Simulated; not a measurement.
## MnS2 (model structure) sheet: optical absorption

Wanted: the polarisability per area and the absorbance of a MnS2 (model structure) sheet. The cell was made here by substitution or stacking, whether or not such a phase is known.

Main program and level: unnamed code; DFT, PBE+U, plane-wave PAW, default files, scalar-relativistic, independent-particle optical response without local fields.

### Step 1. Starting point

The cell holds 3 atoms: 1 Mn and 2 S. Its edges and angles: a = 3.597 Å, b = 3.597 Å, c = 28.577 Å, α = 90.0°, β = 90.0°, γ = 60.0°. All O replaced by S in a single layer of MnO2. Vacuum lies along c. The height across the vacuum is the one that the program set for its solve, not the one typed.

### Step 2. Relaxation

The structure was built or cut out here, so it is relaxed before any spectrum is computed.

This step: DFT, PBE+U, plane-wave PAW, default files, scalar-relativistic, relaxation.

The input, input.yaml:

```yaml
crystal:
  lattice:
    - [3.59691489, 0.0, 0.0]
    - [1.79845744, 3.11501967, 0.0]
    - [0.0, 0.0, 17.89689073]
  atoms:
    - { symbol: Mn, position: [0.66666667, 0.66666667, 0.5], spin: 4.0 }
    - { symbol: S, position: [0.0, 0.0, 0.56672283] }
    - { symbol: S, position: [0.33333333, 0.33333333, 0.43327717] }
  periodic: [true, true, false]
magnetization:
  spin_polarized: true
kpoints:
  mp_grid: { grid: [9, 9, 1] }
scf:
  occupations: { method: fermi_dirac, width: 0.05 }
hamiltonian:
  xc: pbe
  pseudopotentials: { kind: paw }
  hubbard: [{ species: Mn, l: d, u_eff: 3.9 }]
output:
  forces: true
  stress: true
relax:
  f_tol: 0.02
  max_steps: 50
  cell: {}
```

The run is started by

```bash
$ dft run input.yaml --threads 4 --pin off --max-ram 8192MiB --backend cpu --events-out ev --progress --plain --runs-dir out
```

Numbers of over 12 decimals in the logs are rounded to 6 here.

Output:

```text
Warning: crystal.periodic: the lattice vector that does not repeat stood 0.000° off the slab's normal, 17.897 Å along it as the deck builds it. The run solves the slab on a vector along the normal, 28.577 Å long, with every atom where it was (on the deck's vector they left 15.51 Å outside them, and the widest stretch free of ions among them is 1.19 Å). A fractional position that the run reports is one of the run's ce [...]
crystal.periodic: the lattice vector that does not repeat stood 0.000° off the slab's normal, 17.897 Å along it as the deck builds it. The run solves the slab on a vector along the normal, 28.577 Å long, with every atom where it was (on the deck's vector they left 15.51 Å outside them, and the widest stretch free of ions among them is 1.19 Å). A fractional position that the run reports is one of the run's cell, which [...]
Mn: projections on atomic orbitals take those of the free atom [Ne] 3s2 3p6 3d5 4s2, of charge +0.00 (hamiltonian.pseudopotentials.projection_atoms); the dataset's partial waves leave at most 9.0e-7 of an orbital's norm unspanned inside its sphere
S: projections on atomic orbitals take those of the free atom [Ne] 3s2 3p4, of charge +0.00 (hamiltonian.pseudopotentials.projection_atoms); the dataset's partial waves leave at most 1.6e-7 of an orbital's norm unspanned inside its sphere
Engine: dft, x86_64-unknown-linux-gnu
Pseudopotentials: kind: paw
Pseudopotential: Mn, paw, valence charge 15, recommended cutoff 420 eV (normal), Mn.paw
Pseudopotential: S, paw, valence charge 6, recommended cutoff 420 eV (normal), S.paw
Functional definition: PBE
  parameter kappa = 0.804
  parameter beta = 0.066725
  exchange = pbe_x(kappa = kappa, mu = beta*pi^2/3)
  correlation = pbe_c(beta = beta)
Crystal: 3 atoms, lattice volume = 320.185 Å³
Basis set: ecut = 420 eV, 6191 PW (Γ), exchange–correlation on 50×50×384 points (8 copies of the dense FFT grid, shifted against one another)
Bands: 20, of which v1, the nominal top of the filled ones, is band 14 counted from 1 (13 counted from 0)
Symmetry: 12 space group operations
Space group: P-3m1 (ITA 164), of the structure as read, at distance tolerance 6.8e-5 Å
Magnetic group: BNS 164.85 (UNI 1315), of the structure as read, at distance tolerance 6.8e-5 Å
k-points: 12 of 81
Non-local potential: Mn, projectors of the file, l = 0: 3, l = 1: 2, l = 2: 3, l = 3: 1
Non-local potential: S, projectors of the file, l = 0: 2, l = 1: 2, l = 2: 2
PAW form: soft (Blöchl's): semilocal exchange-correlation on the pseudo side does not see the compensation charge
PAW one-centre angular grid: Mn, 590 points (default); XC on 64 Gauss nodes
PAW one-centre angular grid: S, 110 points (default); XC on 64 Gauss nodes
Initial density: superposition of atomic densities (neutral atoms: chi_scale 0, normalization atom)
Starting moments: Σ|m| = 4 μB on 1 of 3 sites
Initial wavefunctions: pseudopotential atomic-orbital guess
Functional: x = pbe(κ = 0.804, μ = 0.219515), c = pbe(β = 0.066725)
SCF iter   1: F=—  HF=-5702.117638 eV  |F-HF|=—  |Δ(HF+E_count)|=         —  Δρ=1.46e-2 (↑7.77e-3 ↓1.46e-2)  dr2=9.02e-1  dr2_m=2.14e-1  M=3.013 μB ∫|m|=4.847 μB  β_m=1.00  ethr=3.10e-3  ⟨swp⟩=14.0  Hψ=4174  notcnv=0
preconditioner: auto → none  [insulator: Δε(μ)=0.248 eV  Ē_g=9.823 eV  σ=0.050 eV  W_gap=0.83  n_scr=16 (ndim 8)  ℏωp=9.0 eV  f_vac=0.776  D(μ)=0.32/eV (n_scr^D=2)  ε∞_Penn≈1.8]
SCF iter   2: F=—  HF=-5702.278649 eV  |F-HF|=—  |Δ(HF+E_count)|=   1.61e-1  Δρ=8.02e-3 (↑8.02e-3 ↓4.23e-3)  dr2=3.55e-1  dr2_m=3.44e-2  M=3.000 μB ∫|m|=5.043 μB  β_m=1.00  ethr=3.10e-3  ⟨swp⟩=3.1  Hψ=996  notcnv=0  defer=34
SCF iter   3: F=—  HF=-5702.297823 eV  |F-HF|=—  |Δ(HF+E_count)|=   1.92e-2  Δρ=3.89e-3 (↑3.89e-3 ↓3.07e-3)  dr2=1.34e-1  dr2_m=2.48e-3  M=3.000 μB ∫|m|=5.018 μB  β_m=0.30  ethr=1.31e-3  ⟨swp⟩=4.2  Hψ=1079  notcnv=0  defer=36
SCF iter   4: F=—  HF=-5702.317776 eV  |F-HF|=—  |Δ(HF+E_count)|=   2.00e-2  Δρ=1.46e-3 (↑1.46e-3 ↓1.44e-3)  dr2=1.40e-2  dr2_m=6.50e-4  M=3.000 μB ∫|m|=5.009 μB  β_m=0.30  ethr=4.97e-4  ⟨swp⟩=2.8  Hψ=760  notcnv=0  defer=36
SCF iter   5: F=—  HF=-5702.338400 eV  |F-HF|=—  |Δ(HF+E_count)|=   2.06e-2  Δρ=8.07e-4 (↑4.37e-4 ↓8.07e-4)  dr2=2.55e-3  dr2_m=6.72e-4  M=3.000 μB ∫|m|=4.993 μB  β_m=0.30  ethr=5.18e-5  ⟨swp⟩=2.8  Hψ=851  notcnv=0  defer=36
SCF iter   6: F=—  HF=-5702.349475 eV  |F-HF|=—  |Δ(HF+E_count)|=   1.11e-2  Δρ=7.14e-4 (↑7.14e-4 ↓5.05e-4)  dr2=2.89e-4  dr2_m=1.05e-3  M=3.000 μB ∫|m|=4.976 μB  β_m=0.30  ethr=9.45e-6  ⟨swp⟩=2.8  Hψ=947  notcnv=0  defer=36
SCF iter   7: F=—  HF=-5702.355864 eV  |F-HF|=—  |Δ(HF+E_count)|=   6.39e-3  Δρ=6.19e-4 (↑4.77e-4 ↓6.19e-4)  dr2=8.56e-5  dr2_m=8.75e-4  M=3.000 μB ∫|m|=4.963 μB  β_m=0.30  ethr=1.07e-6  ⟨swp⟩=3.2  Hψ=978  notcnv=0  defer=36
SCF iter   8: F=—  HF=-5702.359682 eV  |F-HF|=—  |Δ(HF+E_count)|=   3.82e-3  Δρ=6.58e-4 (↑6.58e-4 ↓4.93e-4)  dr2=1.07e-4  dr2_m=9.66e-4  M=3.000 μB ∫|m|=4.949 μB  β_m=0.30  ethr=3.17e-7  ⟨swp⟩=2.9  Hψ=944  notcnv=0  defer=36
SCF iter   9: F=—  HF=-5702.361948 eV  |F-HF|=—  |Δ(HF+E_count)|=   2.27e-3  Δρ=5.54e-4 (↑4.84e-4 ↓5.54e-4)  dr2=3.09e-5  dr2_m=7.88e-4  M=3.000 μB ∫|m|=4.939 μB  β_m=0.30  ethr=3.17e-7  ⟨swp⟩=3.1  Hψ=876  notcnv=0  defer=36
SCF iter  10: F=—  HF=-5702.363384 eV  |F-HF|=—  |Δ(HF+E_count)|=   1.44e-3  Δρ=5.27e-4 (↑4.44e-4 ↓5.27e-4)  dr2=5.02e-5  dr2_m=6.88e-4  M=3.000 μB ∫|m|=4.929 μB  β_m=0.30  ethr=1.14e-7  ⟨swp⟩=2.4  Hψ=765  notcnv=0  defer=36
SCF iter  11: F=—  HF=-5702.364311 eV  |F-HF|=—  |Δ(HF+E_count)|=   9.27e-4  Δρ=5.08e-4 (↑3.79e-4 ↓5.08e-4)  dr2=1.12e-4  dr2_m=5.70e-4  M=3.000 μB ∫|m|=4.920 μB  β_m=0.30  ethr=1.14e-7  ⟨swp⟩=3.0  Hψ=796  notcnv=0  defer=36
SCF iter  12: F=—  HF=-5702.364923 eV  |F-HF|=—  |Δ(HF+E_count)|=   6.11e-4  Δρ=4.77e-4 (↑3.27e-4 ↓4.77e-4)  dr2=1.56e-4  dr2_m=4.63e-4  M=3.000 μB ∫|m|=4.912 μB  β_m=0.30  ethr=1.14e-7  ⟨swp⟩=2.6  Hψ=721  notcnv=0  defer=36
SCF iter  13: F=—  HF=-5702.365335 eV  |F-HF|=—  |Δ(HF+E_count)|=   4.13e-4  Δρ=4.40e-4 (↑2.90e-4 ↓4.40e-4)  dr2=1.85e-4  dr2_m=3.74e-4  M=3.000 μB ∫|m|=4.905 μB  β_m=0.30  ethr=1.14e-7  ⟨swp⟩=2.5  Hψ=723  notcnv=0  defer=36
SCF iter  14: F=—  HF=-5702.365617 eV  |F-HF|=—  |Δ(HF+E_count)|=   2.82e-4  Δρ=4.03e-4 (↑2.49e-4 ↓4.03e-4)  dr2=2.03e-4  dr2_m=2.93e-4  M=3.000 μB ∫|m|=4.900 μB  β_m=0.30  ethr=1.14e-7  ⟨swp⟩=2.3  Hψ=634  notcnv=0  defer=36
[...]
preconditioner: auto → none  [insulator: Δε(μ)=0.139 eV  Ē_g=9.772 eV  σ=0.050 eV  W_gap=0.55  n_scr=16 (ndim 8)  ℏωp=9.3 eV  f_vac=0.769  D(μ)=0.30/eV (n_scr^D=2)  ε∞_Penn≈1.9]
SCF iter   2: F=—  HF=-5702.265729 eV  |F-HF|=—  |Δ(HF+E_count)|=   3.86e-1  Δρ=7.43e-3 (↑7.43e-3 ↓4.32e-3)  dr2=2.93e-1  dr2_m=3.03e-2  M=3.000 μB ∫|m|=4.994 μB  β_m=1.00  ethr=3.10e-3  ⟨swp⟩=3.2  Hψ=1077  notcnv=0  defer=36
SCF iter   3: F=—  HF=-5702.315406 eV  |F-HF|=—  |Δ(HF+E_count)|=   4.97e-2  Δρ=4.17e-3 (↑4.17e-3 ↓3.12e-3)  dr2=1.47e-1  dr2_m=3.15e-3  M=3.000 μB ∫|m|=4.975 μB  β_m=0.30  ethr=1.08e-3  ⟨swp⟩=4.3  Hψ=1149  notcnv=0  defer=36
SCF iter   4: F=—  HF=-5702.362775 eV  |F-HF|=—  |Δ(HF+E_count)|=   4.74e-2  Δρ=1.57e-3 (↑1.48e-3 ↓1.57e-3)  dr2=1.37e-2  dr2_m=7.50e-4  M=3.000 μB ∫|m|=4.964 μB  β_m=0.30  ethr=5.45e-4  ⟨swp⟩=2.8  Hψ=705  notcnv=0  defer=36
SCF iter   5: F=—  HF=-5702.399518 eV  |F-HF|=—  |Δ(HF+E_count)|=   3.67e-2  Δρ=1.00e-3 (↑4.83e-4 ↓1.00e-3)  dr2=3.76e-3  dr2_m=9.80e-4  M=3.000 μB ∫|m|=4.942 μB  β_m=0.30  ethr=5.09e-5  ⟨swp⟩=2.6  Hψ=913  notcnv=0  defer=36
SCF iter   6: F=—  HF=-5702.418237 eV  |F-HF|=—  |Δ(HF+E_count)|=   1.87e-2  Δρ=1.14e-3 (↑1.14e-3 ↓5.48e-4)  dr2=1.71e-3  dr2_m=1.88e-3  M=3.000 μB ∫|m|=4.921 μB  β_m=0.30  ethr=1.39e-5  ⟨swp⟩=2.8  Hψ=954  notcnv=0  defer=36
SCF iter   7: F=—  HF=-5702.428323 eV  |F-HF|=—  |Δ(HF+E_count)|=   1.01e-2  Δρ=7.98e-4 (↑6.54e-4 ↓7.98e-4)  dr2=9.58e-5  dr2_m=1.45e-3  M=3.000 μB ∫|m|=4.905 μB  β_m=0.30  ethr=6.32e-6  ⟨swp⟩=2.9  Hψ=874  notcnv=0  defer=36
SCF iter   8: F=—  HF=-5702.434245 eV  |F-HF|=—  |Δ(HF+E_count)|=   5.92e-3  Δρ=7.76e-4 (↑7.76e-4 ↓7.03e-4)  dr2=2.33e-5  dr2_m=1.51e-3  M=3.000 μB ∫|m|=4.889 μB  β_m=0.30  ethr=3.55e-7  ⟨swp⟩=2.9  Hψ=927  notcnv=0  defer=36
SCF iter   9: F=—  HF=-5702.437690 eV  |F-HF|=—  |Δ(HF+E_count)|=   3.44e-3  Δρ=6.94e-4 (↑6.94e-4 ↓6.90e-4)  dr2=2.71e-6  dr2_m=1.33e-3  M=3.000 μB ∫|m|=4.876 μB  β_m=0.30  ethr=8.64e-8  ⟨swp⟩=3.0  Hψ=892  notcnv=0  defer=36
SCF iter  10: F=—  HF=-5702.439777 eV  |F-HF|=—  |Δ(HF+E_count)|=   2.09e-3  Δρ=6.60e-4 (↑6.60e-4 ↓6.31e-4)  dr2=3.19e-6  dr2_m=1.16e-3  M=3.000 μB ∫|m|=4.864 μB  β_m=0.30  ethr=1.00e-8  ⟨swp⟩=3.8  Hψ=1060  notcnv=0  defer=36
SCF iter  11: F=—  HF=-5702.441082 eV  |F-HF|=—  |Δ(HF+E_count)|=   1.31e-3  Δρ=5.99e-4 (↑5.99e-4 ↓5.77e-4)  dr2=1.95e-6  dr2_m=9.60e-4  M=3.000 μB ∫|m|=4.853 μB  β_m=0.30  ethr=1.00e-8  ⟨swp⟩=3.3  Hψ=964  notcnv=0  defer=36
SCF iter  12: F=—  HF=-5702.441924 eV  |F-HF|=—  |Δ(HF+E_count)|=   8.41e-4  Δρ=5.38e-4 (↑5.19e-4 ↓5.38e-4)  dr2=5.29e-6  dr2_m=7.75e-4  M=3.000 μB ∫|m|=4.844 μB  β_m=0.30  ethr=7.23e-9  ⟨swp⟩=3.4  Hψ=966  notcnv=0  defer=36
SCF iter  13: F=—  HF=-5702.442488 eV  |F-HF|=—  |Δ(HF+E_count)|=   5.64e-4  Δρ=4.77e-4 (↑4.69e-4 ↓4.77e-4)  dr2=1.57e-6  dr2_m=6.21e-4  M=3.000 μB ∫|m|=4.836 μB  β_m=0.30  ethr=7.23e-9  ⟨swp⟩=3.1  Hψ=934  notcnv=0  defer=36
SCF iter  14: F=—  HF=-5702.442874 eV  |F-HF|=—  |Δ(HF+E_count)|=   3.86e-4  Δρ=4.21e-4 (↑4.18e-4 ↓4.21e-4)  dr2=7.98e-8  dr2_m=4.88e-4  M=3.000 μB ∫|m|=4.829 μB  β_m=0.30  ethr=3.70e-10  ⟨swp⟩=2.7  Hψ=1931  notcnv=0
SCF iter  15: F=—  HF=-5702.443143 eV  |F-HF|=—  |Δ(HF+E_count)|=   2.69e-4  Δρ=3.75e-4 (↑3.68e-4 ↓3.75e-4)  dr2=1.80e-6  dr2_m=3.83e-4  M=3.000 μB ∫|m|=4.822 μB  β_m=0.30  ethr=2.96e-10  ⟨swp⟩=4.5  Hψ=1476  notcnv=0
Mixer restart at iter 15: flushing history
spin-set hold released at iteration 15 (site moments' squared step at or under half its running peak, from the soft ceiling on): the magnetisation degrees of freedom join the quasi-Newton model from the next iteration; the mixer history was flushed
SCF iter  16: F=—  HF=-5702.443334 eV  |F-HF|=—  |Δ(HF+E_count)|=   1.92e-4  Δρ=3.37e-4 (↑3.37e-4 ↓3.23e-4)  dr2=1.45e-6  dr2_m=3.02e-4  M=3.000 μB ∫|m|=4.817 μB  β_m=0.33  ethr=2.96e-10  ⟨swp⟩=4.3  Hψ=1200  notcnv=0  defer=36
SCF iter  17: F=—  HF=-5702.443763 eV  |F-HF|=—  |Δ(HF+E_count)|=   4.29e-4  Δρ=2.51e-4 (↑4.07e-5 ↓2.51e-4)  dr2=1.96e-4  dr2_m=5.58e-5  M=3.000 μB ∫|m|=4.800 μB  β_m=0.41  ethr=2.96e-10  ⟨swp⟩=4.9  Hψ=1461  notcnv=0  defer=36
SCF iter  18: F=—  HF=-5702.443848 eV  |F-HF|=—  |Δ(HF+E_count)|=   8.44e-5  Δρ=6.69e-5 (↑6.69e-5 ↓1.84e-5)  dr2=1.74e-5  dr2_m=2.89e-6  M=3.000 μB ∫|m|=4.782 μB  β_m=0.55  ethr=2.96e-10  ⟨swp⟩=5.3  Hψ=1549  notcnv=0  defer=36
SCF iter  19: F=—  HF=-5702.443854 eV  |F-HF|=—  |Δ(HF+E_count)|=   6.83e-6  Δρ=2.57e-5 (↑2.57e-5 ↓1.04e-5)  dr2=3.65e-6  dr2_m=3.42e-7  M=3.000 μB ∫|m|=4.782 μB  β_m=0.77  ethr=2.96e-10  ⟨swp⟩=3.4  Hψ=1030  notcnv=0  defer=36
SCF iter  20: F=-5702.443856 eV  HF=-5702.443856 eV  |F-HF|=1.90e-8  |Δ(HF+E_count)|=   1.94e-6  Δρ=3.93e-6 (↑3.93e-6 ↓1.93e-6)  dr2=5.00e-8  dr2_m=1.49e-8  M=3.000 μB ∫|m|=4.782 μB  ethr=2.96e-10  ⟨swp⟩=1.3  Hψ=1613  notcnv=0
SCF 1 converged in 20 iterations: F = -5702.443856 eV  dr2 = 5.00e-8
a single-point calculation of the run's input, under the relaxation's own `scf.mixing.negative_modes` where the relaxation goes by `scf.lower_state_search: light` itself or types `scf.max_iter`, was made at the relaxed geometry, from the atoms, in 20 SCF iterations in all. It converged +0.0 meV from the relaxation's final energy, with moments (3.61, -0.32, -0.32 Bohr magnetons, atom by atom), which does not count as lower, and the relaxation's result stands. No further magnetic order was relaxed to its end, and one can end lower (see `relax.adjacent_minimum`).
SCF converged after 8 iterations
Magnetization: 3.0000 μB (15.0000 up, 12.0000 down)
Absolute magnetization: 4.7808 μB (∫|ρ↑−ρ↓|, with the PAW one-centre terms)
Spin contamination: 0.5760 ħ² per cell (⟨S²⟩ above its minimum at these occupations)
Per-site moments (μB) at R_I (Å): [(3.611699, 0.992254), (-0.324172, 0.992254), (-0.324172, 0.992254)]
Free energy (F): -5702.443856 eV
Harris-Foulkes:  -5702.443856 eV  (|F-HF|=1.09e-11)
Internal energy: -5702.441075 eV  (E = F + TS)
E sigma→0 (E₀):  -5702.442466 eV
Entropy (-TS):   -0.002781 eV (-0.927 meV/atom)
Fermi energy:    -5.878209 eV
--- Per-component energies (eV) ---
  E_band       = -710.971407
  E_kinetic    = 510.227852
  E_local      = -39970.869312  (includes V_loc(G=0)·N_el)
  E_nonlocal   = 301.477664
  E_hartree    = 19540.172237
  E_xc         = -305.378311
  E_vxc        = -316.888908  (∫ρ·V_xc dr)
  E_hubbard    = 1.735411  (on-site DFT+U / exact-exchange correction)
  E_vhub       = -6.898361  (the Hubbard potential's part of the band-sum identity)
  E_paw        = -2501.177505  (= ΣΔE_a)
  E_vpaw       = -308.365136  (= ΣTr[D̂ρ^β])
  E_aug_tail   = -0.000007  (compensation charges beyond the density's cutoff)
  E_ewald      = 16721.370895
  E_smearing   = -0.002781  (= −TS)
  E_closure    = -0.000000  (closes the sum)
  Σ components = -5702.443856   (vs F -5702.443856, Δ=0.00e0)
--- Forces (eV/Å), atoms counted from 1 ---
  atom   1  Mn     0.00000000    -0.00000000     0.00000000
  atom   2  S     -0.00000000     0.00000000     0.01803495
  atom   3  S      0.00000000    -0.00000000    -0.01803495
  max |Σ_I F_I| component: 6.73e-29 eV/Å
--- 2D stress c σ (N/m, compression-positive) ---
       -0.025382      -0.000000      -0.000000
       -0.000000      -0.025382       0.000000
       -0.000000       0.000000      -0.000000
  P = ½ c Tr σ = -0.0254 N/m
--- Relaxed structure (4 steps of the walk, 4 accepted, 1 SCFs on fresh bases) ---
  F+E_penalty+E_count = -5702.44385642 eV   max|allowed force component| = 1.803e-2 eV/Å   (the final SCF, on the basis selected at the relaxed cell)
  cell:  # Å, volume = 302.6741 Å³
    - [3.497177, 2.806705386697622e-9, 0]
    - [1.748589, 3.028644, 0]
    - [0, 0, 28.576525]
  atoms:
    - { symbol: Mn, position: [0.666667, 0.666667, 0.313140] }
    - { symbol: S, position: [4.039880894032767e-18, 0, 0.358893] }
    - { symbol: S, position: [0.333333, 0.333333, 0.267386] }
```

Run time: 12 s. Hardware: 4 threads of Intel Xeon 6975P-C (Granite Rapids), shared host; peak memory 0.79 GiB; 43 s of CPU time.

With the open boundary the program solves in a cell lengthened to 28.6 Å along the normal; volumes below are of that cell.

Relaxation path:

```
step  energy less that of the first step (eV)  largest force component (eV/Å)  volume (Å³)
   1                                   0.0000                          0.6209       320.18
   2                                  -0.0733                          0.0691       308.33
   3                                  -0.0763                          0.0595       305.52
   4                                  -0.0781                          0.0182       302.67
  5*                                  -0.0776                          0.0180       302.67
  5*                                  -0.0776                          0.0180       302.67
```

Relaxation steps marked * repeat the geometry before them on a plane-wave basis chosen anew for their cell, so energy and pressure can jump there.

The run keeps the 12 symmetry operations that it works with, so distortions that break them were not tested.

```csv
cell as run,before,after,change
a (Å),3.597,3.497,-2.8 %
b (Å),3.597,3.497,-2.8 %
```

The atoms that moved most (Å, along periodic axes as changes of fractional coordinates times the final cell, across vacuum about the mean position):

```
atom     dx     dy      dz  length
  S3  0.000  0.000  -0.113   0.113
  S2  0.000  0.000   0.113   0.113
```

The relaxed structure:

```cif
data_structure
_symmetry_space_group_name_H-M 'P 1'
_symmetry_Int_Tables_number 1
_cell_length_a 3.4972
_cell_length_b 3.4972
_cell_length_c 28.5765
_cell_angle_alpha 90.000
_cell_angle_beta 90.000
_cell_angle_gamma 60.000
_cell_volume 302.67
loop_
_atom_site_label
_atom_site_type_symbol
_atom_site_fract_x
_atom_site_fract_y
_atom_site_fract_z
_atom_site_occupancy
Mn1 Mn 0.66667 0.66667 0.31314 1
S2 S 0.00000 0.00000 0.35889 1
S3 S 0.33333 0.33333 0.26739 1
```

The relaxation ends with a largest force component of 0.018 eV/Å.

(Part 1 of 2 ends here.)

[Logs are printed without paths, hosts, clocks, repeated set-up lines and the standing remarks that a program may print on its own settings, such as how far it seeks lower states.]

[Hosts, paths, dates, database ids (printed as entryN), source tags and the programs' standing remarks are cut or masked in the printed files.]
